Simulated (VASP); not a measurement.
# Gap opening lost to exchange screening in rock-salt MgO, from a global hybrid to HSE06

Mixing exact exchange into a density functional widens the gap of MgO. HSE06 keeps that exchange only at short range, which makes it cheaper to converge but gives back part of the widening. Anyone who takes a gap from such a calculation, to place an ultraviolet absorption edge for instance, needs to know how large that part is.

The data are for the rock-salt phase, with a direct gap at the zone centre. Starting structures of one or more of the runs came from the Crystallography Open Database.

| quantity | symbol | value | unit | origin |
| --- | --- | --- | --- | --- |
| k-point mesh of the calculation | k | 6×6×6 | – | setting of the run |
| k-point mesh of the PBE run | k_0 | 8×8×8 | – | setting of the run |
| band edges (direct gap): valence top, conduction bottom (fractional k) | k_v, k_c | (0, 0, 0), (0, 0, 0) | – | computed [1] |
| PBE gap | E_g(0) | 4.740 | eV | computed [1] |
| share of exact exchange in the global hybrid | α_g | 0.25 | – | setting of the run |
| gap of that global hybrid | E_g(α_g) | 7.199 | eV | computed [2] |
| share of short-range exact exchange in HSE | α | 0.25 | – | setting of the run |
| range parameter of HSE06 | ω_6 | 0.2 | 1/Å | setting of the run |
| computed HSE06 gap, used from here on to size the hole | E_g^HSE06 | 6.476 | eV | computed [3] |
| electronic dielectric constant, mean (field response) | ε_∞ | 3.146 | – | computed [4] |
| cubic lattice constant of the cell used | a | 4.21 | Å | from the cell |
| measured lattice constant (cubic lattice constant of substrate) | a_exp | 4.2120 | Å | measured [5] |
| functional and k mesh of the field response | k_ε | LDA, 12×12×12 | – | setting of the run |

[1] Computed: VASP 6.6.1, plane waves and PAW, Kohn-Sham DFT, PBE.

[2] Computed: VASP 6.6.1, plane waves and PAW, Kohn-Sham DFT, PBE0.

[3] Computed: VASP 6.6.1, plane waves and PAW, Kohn-Sham DFT, HSE06.

[4] Computed: VASP 6.6.1, plane waves and PAW, Kohn-Sham DFT, LDA.

[5] Measured: "Fully strained epitaxial Ti_{1-x}Mg_xN(001) layers" (2019, arXiv:1901.10525); XRD reciprocal space map, 113 reflection; commercial single-crystal MgO(001) substrate.

Constants: e^2/4πε_0 = 14.4 eV Å; a_B = 0.52918 Å.

## A student's solution (contains a mistake)

The global hybrid opens the gap by 7.199 − 4.740 = 2.459 eV. HSE06 drops the long-range part of the exchange, which is nearly a constant interaction 2ω/√π. The range parameter is 0.2 per bohr, so I divide by 0.52918 to get it per Å:

L = 0.25 × 14.4 × 2 × (0.2/0.52918)/√π = 1.535 eV

E_g = 7.199 − 1.535 = 5.664 eV

HSE06 therefore loses more than half of the opening.

## The range parameter is already per ångström

The idea is right and the conversion is wrong. The parameter is 0.2 Å⁻¹, or about 0.11 per bohr. Since e²/4πε₀ is in eV Å, it must be multiplied by ω in Å⁻¹, and no Bohr radius enters.

Copying the unit of ω from the data along with its value would have prevented the slip: 14.4 eV Å × 0.2 Å⁻¹ is already an energy. The result was also a warning. The computed HSE06 gap is 6.476 eV, so less than half of the student's loss actually occurs, although the interaction was taken to be nearly constant over the exchange hole.

## What a constant interaction does to the band edges

In generalised Kohn–Sham theory a share α of the semilocal exchange potential is replaced by the operator

(Kψ)(r) = −(e²/4πε₀) ∫ ρ(r,r′) ψ(r′)/|r − r′| d³r′

where ρ(r,r′) is the density matrix of the filled states of one spin. If the orbitals change little with α, the gap is linear in it:

E_g(α) = E_g(0) + α dE_g/dα

HSE splits the interaction,

1/r = erfc(ωr)/r + erf(ωr)/r

and keeps exact exchange for the first term only. For ωr ≪ 1 the second term tends to the constant c = 2ω/√π. With a constant interaction the integral merely projects ψ on the filled states. Every filled level is lowered by c e²/4πε₀ and every empty level stays where it is. Dropping this term costs the gap

L^max = α (e²/4πε₀) 2ω/√π

This is an upper limit for fixed orbitals, because erf(ωr)/r falls below its value at the origin as r grows.

HSE puts semilocal long-range exchange in place of what it drops. In the same limit that is a constant potential, equal for both edges, and it is neglected here.

If the exchange hole is a Gaussian of width σ along each axis, averaging erf(ωr)/r over it gives

L = L^max/√(1 + 2ω²σ²)

## The working redone

The slope of the gap with the share is

dE_g/dα = (7.199 − 4.740)/0.25 = 9.836 eV

At the share used in HSE06,

E_g^glob = 4.740 + 0.25 × 9.836 = 7.199 eV

This only returns the computed global-hybrid gap, since both shares are 0.25. It does not test linearity.

The largest loss is

L₆^max = 0.25 × 14.4 eV Å × 2 × 0.2 Å⁻¹/√π = 0.8124 eV

and the gap that remains is

E_g⁰⁶ = 7.199 − 0.8124 = 6.387 eV

From here on the computed HSE06 gap serves as an input, to size the hole. The share of the largest loss that occurs is

q = (7.199 − 6.476)/0.8124 = 0.890

Solving the Gaussian formula for the width gives

σ = √[(1/0.890² − 1)/2]/(0.2 Å⁻¹) = 1.8 Å

A last step concerns the measured gap. In an insulator, long-range exchange is screened by about ε∞, neither left bare nor removed. A global hybrid with the share 1/ε∞ has the gap

E_g^(1/ε) = 4.740 + 9.836/3.146 = 7.867 eV

| step | symbol | value | unit |
| --- | --- | --- | --- |
| slope of the gap with the share | dE_g/dα | 9.836 | eV |
| global-hybrid gap at HSE's share | E_g^glob | 7.199 | eV |
| largest loss | L_6^max | 0.8124 | eV |
| HSE06 gap with the largest loss | E_g^06 | 6.387 | eV |
| share of the largest loss that occurs | q | 0.890 | – |
| effective range of the exchange at the two edges that this implies, read as a Gaussian width | σ | 1.8 | Å |
| gap of a global hybrid with share 1/ε∞ | E_g^1/ε | 7.867 | eV |

| quantity | this estimate | held against | unit | estimate less reference |
| --- | --- | --- | --- | --- |
| HSE06 gap with the largest loss, against the HSE06 calculation | 6.387 | 6.476 (a) | eV | −0.089 (−1.4 %) |
| gap at share 1/ε∞, against measurement (band gap, literature experiment) | 7.867 | 7.8 (b) | eV | +0.067 (+0.9 %) |

(a) Full calculation, as in [3].

(b) Measured: "Large Enhancements in Optical and Piezoelectric Properties in Ferroelectric Zn1-xMgxO Thin Films through Engineering Electronic and Ionic Anharmonicities" (2023, arXiv:2304.14532); Literature value quoted in passing; temperature and method not stated.

## How good the limit is for MgO

The constant predicts that at most a third of the opening is lost. The fuller calculations lose 0.723 eV, or about 29 %. The estimated gap is only 1.4 % low, but most of that gap was put in. The fair measure is the loss itself, which is 0.089 eV too large, about 12 %. The sign is the one an upper limit requires.

The finite hole explains part of this. For small ωσ it reduces the loss by the fraction ω²σ². If the hole sits on the oxygen ion and σ is roughly 1 Å, it takes off about 4 %, where 11 % is needed. On that assumption the fitted 1.8 Å is too wide to be the hole alone.

A second cause can be argued from the derivation. Once the interaction varies with distance, long-range exchange also lowers the empty edge, by a fraction of the constant shift that is again of order ω², so removing it costs less gap. The width σ is best read as an effective range for both edges together.

The k mesh may contribute too. Unscreened exchange converges slowly, and on the 6×6×6 mesh the treatment of the Coulomb singularity enters the global-hybrid gap. The sign of this error is not established here. A relative error in q appears about five times larger in σ, so an error of a few hundredths of an eV in that gap would change σ by tens of per cent.

In covalent semiconductors the valence states are more extended and the hole is wider. The constant then overstates the loss more strongly, as it does for larger ω.

## The measured gap

The value at share 1/ε∞ lies 0.067 eV above the measured 7.8 eV. That reference is a literature value quoted without temperature or method, so so small a difference cannot be interpreted. Two errors of opposite sign also stand behind the estimate. Zero-point motion, absent from the calculation, would lower the gap. The LDA usually makes ε∞ too large, and each per cent taken off it would raise the estimate by about 0.03 eV.

## Use in planning an absorption measurement

Suppose only the HSE06 gap is at hand when the photon-energy range for an absorption edge is chosen. Adding back the largest loss moves the expected gap from about 6.5 to about 7.3 eV, close to the global hybrid but still half an eV below the measured value. The scan should therefore run well past 8 eV, and it should start below the gap because excitons absorb there.

Held against the computed global-hybrid gap, adding back the largest loss errs by only 0.09 eV, which such a scan range can bear. With the student's loss the error would be about 0.8 eV. Assigning a measured edge to within 0.1 eV is beyond this estimate; that needs a converged calculation with excitons and lattice motion included.

Wall times in the study that this comes from, which may hold more runs than are used here (VASP, MgO, 2 atoms, cutoff 460 eV), all on 4 MPI ranks of Intel Xeon Platinum 8375C at 2.90GHz (Ice Lake), shared host:

| run | level | k-mesh | wall time |
| --- | --- | --- | --- |
| SCF and bands | PBE | 8×8×8 | 7.6 s |
| SCF and bands | HSE06 | 6×6×6 | 4 min |
| dielectric response | LDA | 12×12×12 | 29 s |
| SCF and bands | PBE0 | 6×6×6 | 3.2 min |
